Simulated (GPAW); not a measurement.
**Core-hole calculation of the B K edge in LiB (P6_3/mmc)**

What does one-electron theory with a core hole give for the B K edge of LiB (P6_3/mmc)?

Main program and level: GPAW 26.7.0; X-ray absorption from dipole matrix elements to empty bands, plane-wave PAW LDA.

Most raw output is cut from this account.

### 1. Starting point

The structure is hexagonal, space group P6_3/mmc (No. 194). Conventional cell: a = 4.010 Å, b = 4.010 Å, c = 3.095 Å, α = 90.00°, β = 90.00°, γ = 120.00°. Nearest to B lie 2 B at 1.55 Å and 9 Li at 2.32 to 2.78 Å. Nearest to Li lie 9 B at 2.32 to 2.78 Å and 6 Li at 2.78 Å. Farther neighbours are not listed.

Coordinates:

```
B Li
1.0
     4.00970    0.00000    0.00000
    -2.00485    3.47251    0.00000
     0.00000    0.00000    3.09538
B Li
2 2
Direct
  0.00000 0.00000 0.75000
  0.00000 0.00000 0.25000
  0.66667 0.33333 0.75000
  0.33333 0.66667 0.25000
```

### 2. The field without a hole

A plain self-consistent run shows whether there is a gap, which decides the set-up of the core-hole run.

The input, scf.py:

```python
import numpy as np
from ase import Atoms
from ase.parallel import parprint, paropen
from gpaw import GPAW, PW, FermiDirac, Mixer, MixerDif, setup_paths
from gpaw.test import gen
setup_paths.insert(0, '.')
gen('B', name='nch1s', xcname='LDA', corehole=(1, 0, 0), write_xml=True)
from gpaw.mpi import world
world.barrier()

atoms = Atoms('B2Li2',
    cell=[[4.00970383, 0, 0],
     [-2.00485191, 3.47250537, 0],
     [0, 0, 3.09538022]],
    scaled_positions=[[0, 0, 0.75],
     [0, 0, 0.25],
     [0.66666667, 0.33333333, 0.75],
     [0.33333333, 0.66666667, 0.25]],
    pbc=True)
atoms.calc = calc = GPAW(legacy_gpaw=True, mode=PW(500), xc='LDA', setups={0: 'nch1s'},
    kpts={'size': (7, 7, 8), 'gamma': True}, occupations=FermiDirac(0.05),
    charge=0, mixer=Mixer(0.1, 5, 50), maxiter=150,
    convergence={'density': 0.0001}, txt='scf.txt')
energy = atoms.get_potential_energy() + calc.get_reference_energy()
ef = calc.get_fermi_level()
out = dict(energy=energy, fermi=ef, forces=atoms.get_forces().tolist())
parprint(f'all-electron energy {energy:.4f} eV, Fermi level {ef:.4f} eV')
ev = np.array([[calc.get_eigenvalues(k, s) for k in range(len(calc.get_ibz_k_points()))] for s in range(calc.get_number_of_spins())])
out['homo'], out['lumo'], out['counts'] = ev[ev < ef].max(), ev[ev > ef].min(), sorted(set((ev < ef).sum((0, 2)).tolist()))
out['filled'] = (ev[:, 0] < ef).sum(1).tolist()
import json
with paropen('out.json', 'w') as f:
    json.dump(out, f)
```

Launch:

```
OMP_NUM_THREADS=1 mpirun -n 4 gpaw python scf.py
```

It took 8.2 s on 4 MPI ranks of Arm Neoverse V2, shared host; peak memory 0.18 GiB; 32 s of CPU time.

The mesh shows no gap, so the system is treated as a metal and the core electron is put at the Fermi level (neutral cell).

### 3. Spectrum without a core hole, B atom 1

This cheap baseline ignores the attraction of the hole: it shows the absorber's empty states as they are in the ground state. The data set with a hole of occupation 0 only carries the core orbital.

The absorber has 2 B at 1.55 Å (linear, site symmetry -6m2).

The input, xas.py:

```python
import numpy as np
from ase import Atoms
from ase.parallel import parprint, paropen
from gpaw import GPAW, PW, FermiDirac, Mixer, MixerDif, setup_paths
from gpaw.test import gen
setup_paths.insert(0, '.')
gen('B', name='nch1s', xcname='LDA', corehole=(1, 0, 0), write_xml=True)
from gpaw.mpi import world
world.barrier()

atoms = Atoms('B2Li2',
    cell=[[4.00970383, 0, 0],
     [-2.00485191, 3.47250537, 0],
     [0, 0, 3.09538022]],
    scaled_positions=[[0, 0, 0.75],
     [0, 0, 0.25],
     [0.66666667, 0.33333333, 0.75],
     [0.33333333, 0.66666667, 0.25]],
    pbc=True)
atoms.calc = calc = GPAW(legacy_gpaw=True, mode=PW(500), xc='LDA', setups={0: 'nch1s'},
    kpts={'size': (10, 10, 11), 'gamma': True}, occupations=FermiDirac(0.1),
    charge=0, mixer=Mixer(0.1, 5, 50), maxiter=150,
    convergence={'density': 0.0001}, txt='scf.txt')
energy = atoms.get_potential_energy() + calc.get_reference_energy()
ef = calc.get_fermi_level()
out = dict(energy=energy, fermi=ef, forces=atoms.get_forces().tolist())
parprint(f'all-electron energy {energy:.4f} eV, Fermi level {ef:.4f} eV')
ev = np.array([[calc.get_eigenvalues(k, s) for k in range(len(calc.get_ibz_k_points()))] for s in range(calc.get_number_of_spins())])
out['homo'], out['lumo'], out['counts'] = ev[ev < ef].max(), ev[ev > ef].min(), sorted(set((ev < ef).sum((0, 2)).tolist()))
out['filled'] = (ev[:, 0] < ef).sum(1).tolist()

from ase.units import Ha
from gpaw.xas import dipole_matrix_elements
nb = int(calc.get_number_of_electrons() / 2) + 29
top = nb
nscf = calc.fixed_density(kpts={'size': (6, 6, 7), 'gamma': True},
    convergence={'eigenstates': 1.0}, txt='nscf.txt')
nscf.diagonalize_full_hamiltonian(nbands=nb)
cell = atoms.cell.array
ops = [cell.T @ U.T @ np.linalg.inv(cell.T) for U in nscf.wfs.kd.symmetry.op_scc]
E = np.arange(-25, 34, 0.1)
fwhm = np.interp(E, [4, 25], [0.9, 3.5])
Y, X, zero, highest = 0, 0, 1e9, 1e9
for spin in range(nscf.get_number_of_spins()):
    wfs = nscf.wfs
    A = dipole_matrix_elements(wfs.setups[0])
    eps = np.zeros((wfs.kd.nibzkpts, nb))
    d = np.zeros((3, A.shape[1], wfs.kd.nibzkpts, nb), complex)
    for kpt in wfs.kpt_u:
        if kpt.s == spin and 0 in kpt.P_ani:
            eps[kpt.k] = kpt.eps_n * Ha
            d[:, :, kpt.k] = (kpt.weight * wfs.nspins / 2) ** 0.5 * np.inner(A, kpt.P_ani[0])
    world.sum(eps)
    world.sum(d)
    T = np.einsum('amkn,bmkn->abkn', d, d.conj()).real
    T = sum(np.einsum('ai,ijkn,bj->abkn', R, T, R) for R in ops) / len(ops)
    empty = eps > ef
    zero, highest = min(zero, eps[empty].min()), min(highest, eps[:, top - 1].min())
    lines = [(eps, T, empty)] if spin == 0 else lines + [(eps, T, empty)]
for eps, T, empty in lines:
    f = np.einsum('aakn->akn', T).reshape(3, -1)
    x = eps.ravel() - zero
    w = np.interp(x, E, fwhm) / 2.35482
    g = np.exp(-0.5 * ((E[:, None] - x) / w) ** 2) / (w * (2 * np.pi) ** 0.5)
    Y = Y + (f * empty.ravel()) @ g.T
    X = X + (f * ~empty.ravel()) @ g.T
out.update(E=E.round(2).tolist(), xas=Y.tolist(), xes=X.tolist(), zero=zero, valid=highest - zero, nk=len(eps), nb=nb)
for i in range(0, len(E), 10):
    parprint(f'{E[i]:7.2f}', *(f'{v:10.3e}' for v in Y[:, i]))
import json
with paropen('out.json', 'w') as f:
    json.dump(out, f)
```

Launch:

```
OMP_NUM_THREADS=1 mpirun -n 4 gpaw python xas.py
```

It took 1.7 min on 4 MPI ranks; peak memory 0.38 GiB.

The B K spectrum, B atom 1, no core hole (energy from the lowest empty level; intensity scaled to a mean of 1 over the first 20 eV; polarised curves are means over the symmetry-equivalent atoms):

| E (eV) | isotropic | ε ⊥ c | ε ∥ c |
| --- | --- | --- | --- |
| -2.00 | 0.00 | 0.00 | 0.00 |
| -1.25 | 0.00 | 0.00 | 0.00 |
| -0.50 | 0.16 | 0.24 | 0.00 |
| 0.25 | 0.54 | 0.80 | 0.02 |
| 1.00 | 0.58 | 0.85 | 0.04 |
| 1.75 | 0.74 | 1.08 | 0.07 |
| 2.50 | 0.43 | 0.59 | 0.11 |
| 3.25 | 0.49 | 0.62 | 0.23 |
| 4.00 | 1.02 | 1.29 | 0.47 |
| 4.75 | 1.05 | 1.25 | 0.65 |
| 5.50 | 1.27 | 1.55 | 0.71 |
| 6.25 | 1.48 | 1.94 | 0.57 |
| 7.00 | 1.33 | 1.69 | 0.61 |
| 7.75 | 1.62 | 1.89 | 1.07 |
| 8.50 | 1.91 | 2.16 | 1.40 |
| 9.25 | 1.59 | 1.78 | 1.21 |
| 10.00 | 0.95 | 1.08 | 0.69 |
| 10.75 | 0.92 | 1.13 | 0.49 |
| 11.50 | 1.25 | 1.58 | 0.61 |
| 12.25 | 1.32 | 1.58 | 0.81 |
| 13.00 | 1.20 | 1.35 | 0.90 |
| 13.75 | 1.03 | 1.18 | 0.73 |
| 14.50 | 0.77 | 0.92 | 0.47 |
| 15.25 | 0.58 | 0.68 | 0.38 |
| 16.00 | 0.55 | 0.58 | 0.48 |
| 16.75 | 0.60 | 0.58 | 0.64 |
| 17.50 | 0.72 | 0.67 | 0.81 |
| 18.25 | 0.87 | 0.82 | 0.98 |
| 19.00 | 1.01 | 0.98 | 1.08 |
| 19.75 | 1.11 | 1.11 | 1.11 |
| 20.50 | 1.17 | 1.19 | 1.13 |
| 21.25 | 1.20 | 1.22 | 1.16 |
| 22.00 | 1.17 | 1.16 | 1.19 |
| 22.75 | 1.07 | 1.01 | 1.20 |
| 23.50 | 0.96 | 0.84 | 1.19 |
| 24.25 | 0.91 | 0.74 | 1.24 |
| 25.00 | 0.94 | 0.71 | 1.41 |
| 25.75 | 1.05 | 0.71 | 1.74 |
| 26.50 | 1.17 | 0.69 | 2.13 |
| 27.25 | 1.27 | 0.66 | 2.48 |
| 28.00 | 1.30 | 0.62 | 2.66 |
| 28.75 | 1.26 | 0.59 | 2.58 |
| 29.50 | 1.14 | 0.58 | 2.25 |
| 30.25 | 0.97 | 0.58 | 1.74 |
| 31.00 | 0.80 | 0.59 | 1.23 |

Main maxima below 24 eV (height): 0.2 eV (0.54), 1.6 eV (0.76), 4.3 eV (1.08), 6.2 eV (1.49), 8.6 eV (1.91), 12.0 eV (1.34) and 21.3 eV (1.20). A K edge sees empty p states on the absorber.

The same matrix elements for filled bands give the B K emission of B atom 1 (ground-state approximation; energy from the lowest empty level, largest value 1):

| E (eV) | emission |
| --- | --- |
| -24.00 | 0.00 |
| -23.25 | 0.00 |
| -22.50 | 0.00 |
| -21.75 | 0.00 |
| -21.00 | 0.00 |
| -20.25 | 0.00 |
| -19.50 | 0.00 |
| -18.75 | 0.00 |
| -18.00 | 0.00 |
| -17.25 | 0.00 |
| -16.50 | 0.00 |
| -15.75 | 0.00 |
| -15.00 | 0.00 |
| -14.25 | 0.00 |
| -13.50 | 0.00 |
| -12.75 | 0.00 |
| -12.00 | 0.00 |
| -11.25 | 0.00 |
| -10.50 | 0.00 |
| -9.75 | 0.02 |
| -9.00 | 0.05 |
| -8.25 | 0.10 |
| -7.50 | 0.09 |
| -6.75 | 0.19 |
| -6.00 | 0.14 |
| -5.25 | 0.35 |
| -4.50 | 0.62 |
| -3.75 | 0.98 |
| -3.00 | 0.58 |
| -2.25 | 0.45 |
| -1.50 | 0.28 |
| -0.75 | 0.20 |
| 0.00 | 0.08 |
| 0.75 | 0.00 |
| 1.50 | 0.00 |
| 2.25 | 0.00 |
| 3.00 | 0.00 |

Emission maxima: -6.8 eV (0.19) and -3.8 eV (1.00).

### 4. Supercell without a hole, the energy reference

The photon energy needs a difference of total energies, so the cell and mesh of the coming hole run are first run without a hole.

scf.py: that of step 2 with these lines changed.

```diff
@@ -10,13 +10,33 @@
 
-atoms = Atoms('B2Li2',
-    cell=[[4.00970383, 0, 0],
-     [-2.00485191, 3.47250537, 0],
-     [0, 0, 3.09538022]],
-    scaled_positions=[[0, 0, 0.75],
-     [0, 0, 0.25],
-     [0.66666667, 0.33333333, 0.75],
-     [0.33333333, 0.66666667, 0.25]],
+atoms = Atoms('B12Li12',
+    cell=[[0, -6.94501075, 0],
+     [6.01455574, -3.47250537, 0],
+     [-2.00485191, 3.47250537, 6.19076044]],
+    scaled_positions=[[0.125, 0.125, 0.375],
+     [0.45833333, 0.45833333, 0.375],
+     [0.29166667, 0.29166667, 0.875],
+     [0.79166667, 0.79166667, 0.375],
+     [0.625, 0.625, 0.875],
+     [0.95833333, 0.95833333, 0.875],
+     [0.04166667, 0.04166667, 0.125],
+     [0.375, 0.375, 0.125],
+     [0.20833333, 0.20833333, 0.625],
+     [0.70833333, 0.70833333, 0.125],
+     [0.54166667, 0.54166667, 0.625],
+     [0.875, 0.875, 0.625],
+     [0.79166667, 0.45833333, 0.375],
+     [0.125, 0.79166667, 0.375],
+     [0.95833333, 0.625, 0.875],
+     [0.45833333, 0.125, 0.375],
+     [0.29166667, 0.95833333, 0.875],
+     [0.625, 0.29166667, 0.875],
+     [0.70833333, 0.04166667, 0.125],
+     [0.04166667, 0.375, 0.125],
+     [0.875, 0.20833333, 0.625],
+     [0.375, 0.70833333, 0.125],
+     [0.20833333, 0.54166667, 0.625],
+     [0.54166667, 0.875, 0.625]],
     pbc=True)
 atoms.calc = calc = GPAW(legacy_gpaw=True, mode=PW(500), xc='LDA', setups={0: 'nch1s'},
-    kpts={'size': (7, 7, 8), 'gamma': True}, occupations=FermiDirac(0.05),
+    kpts={'size': (3, 3, 3), 'gamma': True}, occupations=FermiDirac(0.1),
     charge=0, mixer=Mixer(0.1, 5, 50), maxiter=150,
```

Launch:

```
OMP_NUM_THREADS=1 mpirun -n 4 gpaw python scf.py
```

Wall time 22 s (4 MPI ranks); peak memory 0.35 GiB; 87 s of CPU time.

Reference energy: -10464.079 eV with the cores included.

### 5. Spectrum with XCH, B atom 1

The holes are 6.9 Å apart. In GPAW the data set carries the hole's charge, so charge=0 means a charged cell and charge=-1 a neutral one. The excited electron is kept in the cell, where it fills the lowest empty states and screens the hole. After the field has converged, empty bands are computed with the density fixed and the dipole matrix elements are summed.

xas.py: that of step 3 with these lines changed.

```diff
@@ -6,3 +6,3 @@
 setup_paths.insert(0, '.')
-gen('B', name='nch1s', xcname='LDA', corehole=(1, 0, 0), write_xml=True)
+gen('B', name='fch1s', xcname='LDA', corehole=(1, 0, 1), write_xml=True)
 from gpaw.mpi import world
@@ -10,14 +10,34 @@
 
-atoms = Atoms('B2Li2',
-    cell=[[4.00970383, 0, 0],
-     [-2.00485191, 3.47250537, 0],
-     [0, 0, 3.09538022]],
-    scaled_positions=[[0, 0, 0.75],
-     [0, 0, 0.25],
-     [0.66666667, 0.33333333, 0.75],
-     [0.33333333, 0.66666667, 0.25]],
+atoms = Atoms('B12Li12',
+    cell=[[0, -6.94501075, 0],
+     [6.01455574, -3.47250537, 0],
+     [-2.00485191, 3.47250537, 6.19076044]],
+    scaled_positions=[[0.125, 0.125, 0.375],
+     [0.45833333, 0.45833333, 0.375],
+     [0.29166667, 0.29166667, 0.875],
+     [0.79166667, 0.79166667, 0.375],
+     [0.625, 0.625, 0.875],
+     [0.95833333, 0.95833333, 0.875],
+     [0.04166667, 0.04166667, 0.125],
+     [0.375, 0.375, 0.125],
+     [0.20833333, 0.20833333, 0.625],
+     [0.70833333, 0.70833333, 0.125],
+     [0.54166667, 0.54166667, 0.625],
+     [0.875, 0.875, 0.625],
+     [0.79166667, 0.45833333, 0.375],
+     [0.125, 0.79166667, 0.375],
+     [0.95833333, 0.625, 0.875],
+     [0.45833333, 0.125, 0.375],
+     [0.29166667, 0.95833333, 0.875],
+     [0.625, 0.29166667, 0.875],
+     [0.70833333, 0.04166667, 0.125],
+     [0.04166667, 0.375, 0.125],
+     [0.875, 0.20833333, 0.625],
+     [0.375, 0.70833333, 0.125],
+     [0.20833333, 0.54166667, 0.625],
+     [0.54166667, 0.875, 0.625]],
     pbc=True)
-atoms.calc = calc = GPAW(legacy_gpaw=True, mode=PW(500), xc='LDA', setups={0: 'nch1s'},
-    kpts={'size': (10, 10, 11), 'gamma': True}, occupations=FermiDirac(0.1),
-    charge=0, mixer=Mixer(0.1, 5, 50), maxiter=150,
+atoms.calc = calc = GPAW(legacy_gpaw=True, mode=PW(500), xc='LDA', setups={0: 'fch1s'},
+    kpts={'size': (3, 3, 3), 'gamma': True}, occupations=FermiDirac(0.1),
+    charge=-1, mixer=Mixer(0.1, 5, 50), maxiter=150,
     convergence={'density': 0.0001}, txt='scf.txt')
@@ -33,10 +53,9 @@
 from gpaw.xas import dipole_matrix_elements
-nb = int(calc.get_number_of_electrons() / 2) + 29
-top = nb
-nscf = calc.fixed_density(kpts={'size': (6, 6, 7), 'gamma': True},
-    convergence={'eigenstates': 1.0}, txt='nscf.txt')
-nscf.diagonalize_full_hamiltonian(nbands=nb)
+nb = int(calc.get_number_of_electrons() / 2) + 156
+top, nb = nb, nb + 8 + nb // 12
+nscf = calc.fixed_density(kpts={'size': (4, 4, 4), 'gamma': True}, nbands=nb,
+    convergence={'bands': top, 'eigenstates': 1e-5}, maxiter=60, txt='nscf.txt')
 cell = atoms.cell.array
 ops = [cell.T @ U.T @ np.linalg.inv(cell.T) for U in nscf.wfs.kd.symmetry.op_scc]
-E = np.arange(-25, 34, 0.1)
+E = np.arange(-6, 34, 0.1)
 fwhm = np.interp(E, [4, 25], [0.9, 3.5])
```

Launch:

```
OMP_NUM_THREADS=1 mpirun -n 4 gpaw python xas.py
```

Wall time 5.3 min (4 MPI ranks); peak memory 0.7 GiB.

The B K spectrum, B atom 1, excited-electron core hole (neutral cell) (energy from the lowest empty level; intensity scaled to a mean of 1 over the first 20 eV; polarised curves are means over the symmetry-equivalent atoms):

| E (eV) | isotropic | ε ⊥ c | ε ∥ c |
| --- | --- | --- | --- |
| -2.0 | 0.00 | 0.00 | 0.00 |
| -1.4 | 0.00 | 0.00 | 0.00 |
| -0.8 | 0.01 | 0.02 | 0.00 |
| -0.2 | 0.24 | 0.35 | 0.00 |
| 0.4 | 0.71 | 1.04 | 0.03 |
| 1.0 | 0.82 | 1.20 | 0.06 |
| 1.6 | 0.68 | 1.00 | 0.05 |
| 2.2 | 0.79 | 1.14 | 0.08 |
| 2.8 | 0.93 | 1.27 | 0.25 |
| 3.4 | 1.13 | 1.46 | 0.46 |
| 4.0 | 1.68 | 2.11 | 0.81 |
| 4.6 | 1.92 | 2.36 | 1.02 |
| 5.2 | 1.64 | 2.02 | 0.88 |
| 5.8 | 1.45 | 1.76 | 0.81 |
| 6.4 | 1.31 | 1.55 | 0.84 |
| 7.0 | 1.40 | 1.54 | 1.13 |
| 7.6 | 1.59 | 1.61 | 1.55 |
| 8.2 | 1.49 | 1.45 | 1.56 |
| 8.8 | 1.09 | 1.05 | 1.18 |
| 9.4 | 0.74 | 0.73 | 0.78 |
| 10.0 | 0.65 | 0.70 | 0.55 |
| 10.6 | 0.78 | 0.90 | 0.53 |
| 11.2 | 0.95 | 1.09 | 0.68 |
| 11.8 | 0.99 | 1.06 | 0.84 |
| 12.4 | 0.91 | 0.89 | 0.93 |
| 13.0 | 0.80 | 0.76 | 0.89 |
| 13.6 | 0.68 | 0.66 | 0.73 |
| 14.2 | 0.56 | 0.55 | 0.57 |
| 14.8 | 0.49 | 0.47 | 0.53 |
| 15.4 | 0.51 | 0.44 | 0.65 |
| 16.0 | 0.59 | 0.45 | 0.87 |
| 16.6 | 0.71 | 0.51 | 1.11 |
| 17.2 | 0.85 | 0.61 | 1.31 |
| 17.8 | 0.97 | 0.74 | 1.43 |
| 18.4 | 1.06 | 0.85 | 1.47 |
| 19.0 | 1.10 | 0.92 | 1.46 |
| 19.6 | 1.12 | 0.95 | 1.45 |
| 20.2 | 1.11 | 0.94 | 1.46 |
| 20.8 | 1.08 | 0.90 | 1.45 |
| 21.4 | 1.03 | 0.83 | 1.42 |
| 22.0 | 0.95 | 0.75 | 1.37 |
| 22.6 | 0.89 | 0.66 | 1.33 |
| 23.2 | 0.85 | 0.59 | 1.37 |
| 23.8 | 0.85 | 0.55 | 1.46 |
| 24.4 | 0.88 | 0.53 | 1.59 |
| 25.0 | 0.90 | 0.52 | 1.67 |
| 25.6 | 0.90 | 0.51 | 1.68 |
| 26.2 | 0.86 | 0.50 | 1.60 |
| 26.8 | 0.80 | 0.48 | 1.45 |
| 27.4 | 0.73 | 0.46 | 1.26 |
| 28.0 | 0.66 | 0.46 | 1.06 |
| 28.6 | 0.60 | 0.47 | 0.86 |
| 29.2 | 0.54 | 0.48 | 0.67 |
| 29.8 | 0.50 | 0.50 | 0.50 |
| 30.4 | 0.47 | 0.52 | 0.36 |

Main maxima below 24 eV (height): 0.9 eV (0.82), 4.5 eV (1.94), 7.7 eV (1.60), 11.6 eV (0.99) and 19.7 eV (1.12). 

The total-energy difference is 189.79 eV. One term is added: -5.56 eV, since the hole is spin-paired here and a spin-polarised one costs that much less in the free atom (computed apart). The photon energy is then 184.23 eV. The functional leaves an error in such absolute values: in the free atom LDA prices this hole 2.2 eV below PBE (computed apart), and PBE is itself good to a few eV.

### 6. Spectrum with FCH, B atom 1

The holes are 6.9 Å apart. In GPAW the data set carries the hole's charge, so charge=0 means a charged cell and charge=-1 a neutral one. The excited electron is left out and a uniform background balances the charge. After the field has converged, empty bands are computed with the density fixed and the dipole matrix elements are summed.

Changed against the first core-hole run: core hole to FCH.

xas.py: that of step 5 with these lines changed.

```diff
@@ -41,3 +41,3 @@
     kpts={'size': (3, 3, 3), 'gamma': True}, occupations=FermiDirac(0.1),
-    charge=-1, mixer=Mixer(0.1, 5, 50), maxiter=150,
+    charge=0, mixer=Mixer(0.1, 5, 50), maxiter=150,
     convergence={'density': 0.0001}, txt='scf.txt')
```

It took 5.2 min on 4 MPI ranks; peak memory 0.69 GiB; 21 min of CPU time.

| E (eV) | first run | this run |
| --- | --- | --- |
| -2.0 | 0.00 | 0.00 |
| -1.0 | 0.00 | 0.01 |
| 0.0 | 0.40 | 0.53 |
| 1.0 | 0.82 | 0.84 |
| 2.0 | 0.71 | 0.68 |
| 3.0 | 0.95 | 0.92 |
| 4.0 | 1.68 | 1.37 |
| 5.0 | 1.73 | 1.89 |
| 6.0 | 1.39 | 1.50 |
| 7.0 | 1.40 | 1.35 |
| 8.0 | 1.56 | 1.57 |
| 9.0 | 0.96 | 1.15 |
| 10.0 | 0.65 | 0.66 |
| 11.0 | 0.90 | 0.80 |
| 12.0 | 0.97 | 0.99 |
| 13.0 | 0.80 | 0.86 |
| 14.0 | 0.60 | 0.67 |
| 15.0 | 0.49 | 0.51 |
| 16.0 | 0.59 | 0.54 |
| 17.0 | 0.80 | 0.73 |
| 18.0 | 1.00 | 0.95 |
| 19.0 | 1.10 | 1.09 |
| 20.0 | 1.11 | 1.12 |
| 21.0 | 1.07 | 1.09 |
| 22.0 | 0.95 | 1.00 |
| 23.0 | 0.86 | 0.88 |
| 24.0 | 0.86 | 0.85 |
| 25.0 | 0.90 | 0.90 |
| 26.0 | 0.88 | 0.90 |
| 27.0 | 0.78 | 0.81 |
| 28.0 | 0.66 | 0.69 |
| 29.0 | 0.56 | 0.58 |
| 30.0 | 0.49 | 0.50 |

Against the first run the r.m.s. difference is 9 %. The highest intensity below 16 eV goes from 4.5 eV (1.94) to 4.8 eV (1.92).

The photon energy of the zero moves by -0.15 eV.

### 7. Reference energy of the supercell

The cell and mesh change for the next run, so it gets a reference energy of its own.

The input, scf.py:

```python
import numpy as np
from ase import Atoms
from ase.parallel import parprint, paropen
from gpaw import GPAW, PW, FermiDirac, Mixer, MixerDif, setup_paths
from gpaw.test import gen
setup_paths.insert(0, '.')
gen('B', name='nch1s', xcname='LDA', corehole=(1, 0, 0), write_xml=True)
from gpaw.mpi import world
world.barrier()

atoms = Atoms('B4Li4',
    cell=[[2.00485191, -3.47250537, 0],
     [-2.00485191, -3.47250537, 0],
     [0, 0, -6.19076044]],
    scaled_positions=[[0, 0, 0.625],
     [0, 0, 0.125],
     [0, 0, 0.875],
     [0, 0, 0.375],
     [0.33333333, 0.33333333, 0.625],
     [0.33333333, 0.33333333, 0.125],
     [0.66666667, 0.66666667, 0.875],
     [0.66666667, 0.66666667, 0.375]],
    pbc=True)
atoms.calc = calc = GPAW(legacy_gpaw=True, mode=PW(500), xc='LDA', setups={0: 'nch1s'},
    kpts={'size': (5, 5, 3), 'gamma': True}, occupations=FermiDirac(0.1),
    charge=0, mixer=Mixer(0.1, 5, 50), maxiter=150,
    convergence={'density': 0.0001}, txt='scf.txt')
energy = atoms.get_potential_energy() + calc.get_reference_energy()
ef = calc.get_fermi_level()
out = dict(energy=energy, fermi=ef, forces=atoms.get_forces().tolist())
parprint(f'all-electron energy {energy:.4f} eV, Fermi level {ef:.4f} eV')
ev = np.array([[calc.get_eigenvalues(k, s) for k in range(len(calc.get_ibz_k_points()))] for s in range(calc.get_number_of_spins())])
out['homo'], out['lumo'], out['counts'] = ev[ev < ef].max(), ev[ev > ef].min(), sorted(set((ev < ef).sum((0, 2)).tolist()))
out['filled'] = (ev[:, 0] < ef).sum(1).tolist()
import json
with paropen('out.json', 'w') as f:
    json.dump(out, f)
```

Launch:

```
OMP_NUM_THREADS=1 mpirun -n 4 gpaw python scf.py
```

Run time: 3.9 s. Hardware: 4 MPI ranks; peak memory 0.19 GiB; 15 s of CPU time.

(Part 1 of 2 ends here.)

[Logs are printed without paths, hosts, clocks, repeated set-up lines and the standing remarks that a program may print on its own settings, such as how far it seeks lower states.]

[Hosts, paths, dates, database ids (printed as entryN), source tags and the programs' standing remarks are cut or masked in the printed files.]

[Lists of maxima count a maximum above −3 eV only where it reaches 4 % of the highest in the window and stands out from its surroundings by 2 % of it (1.5 % where it reaches 55 %); shoulders and weaker maxima are passed over, and of the rest the first, up to two pre-edge ones and the few strongest are named.]
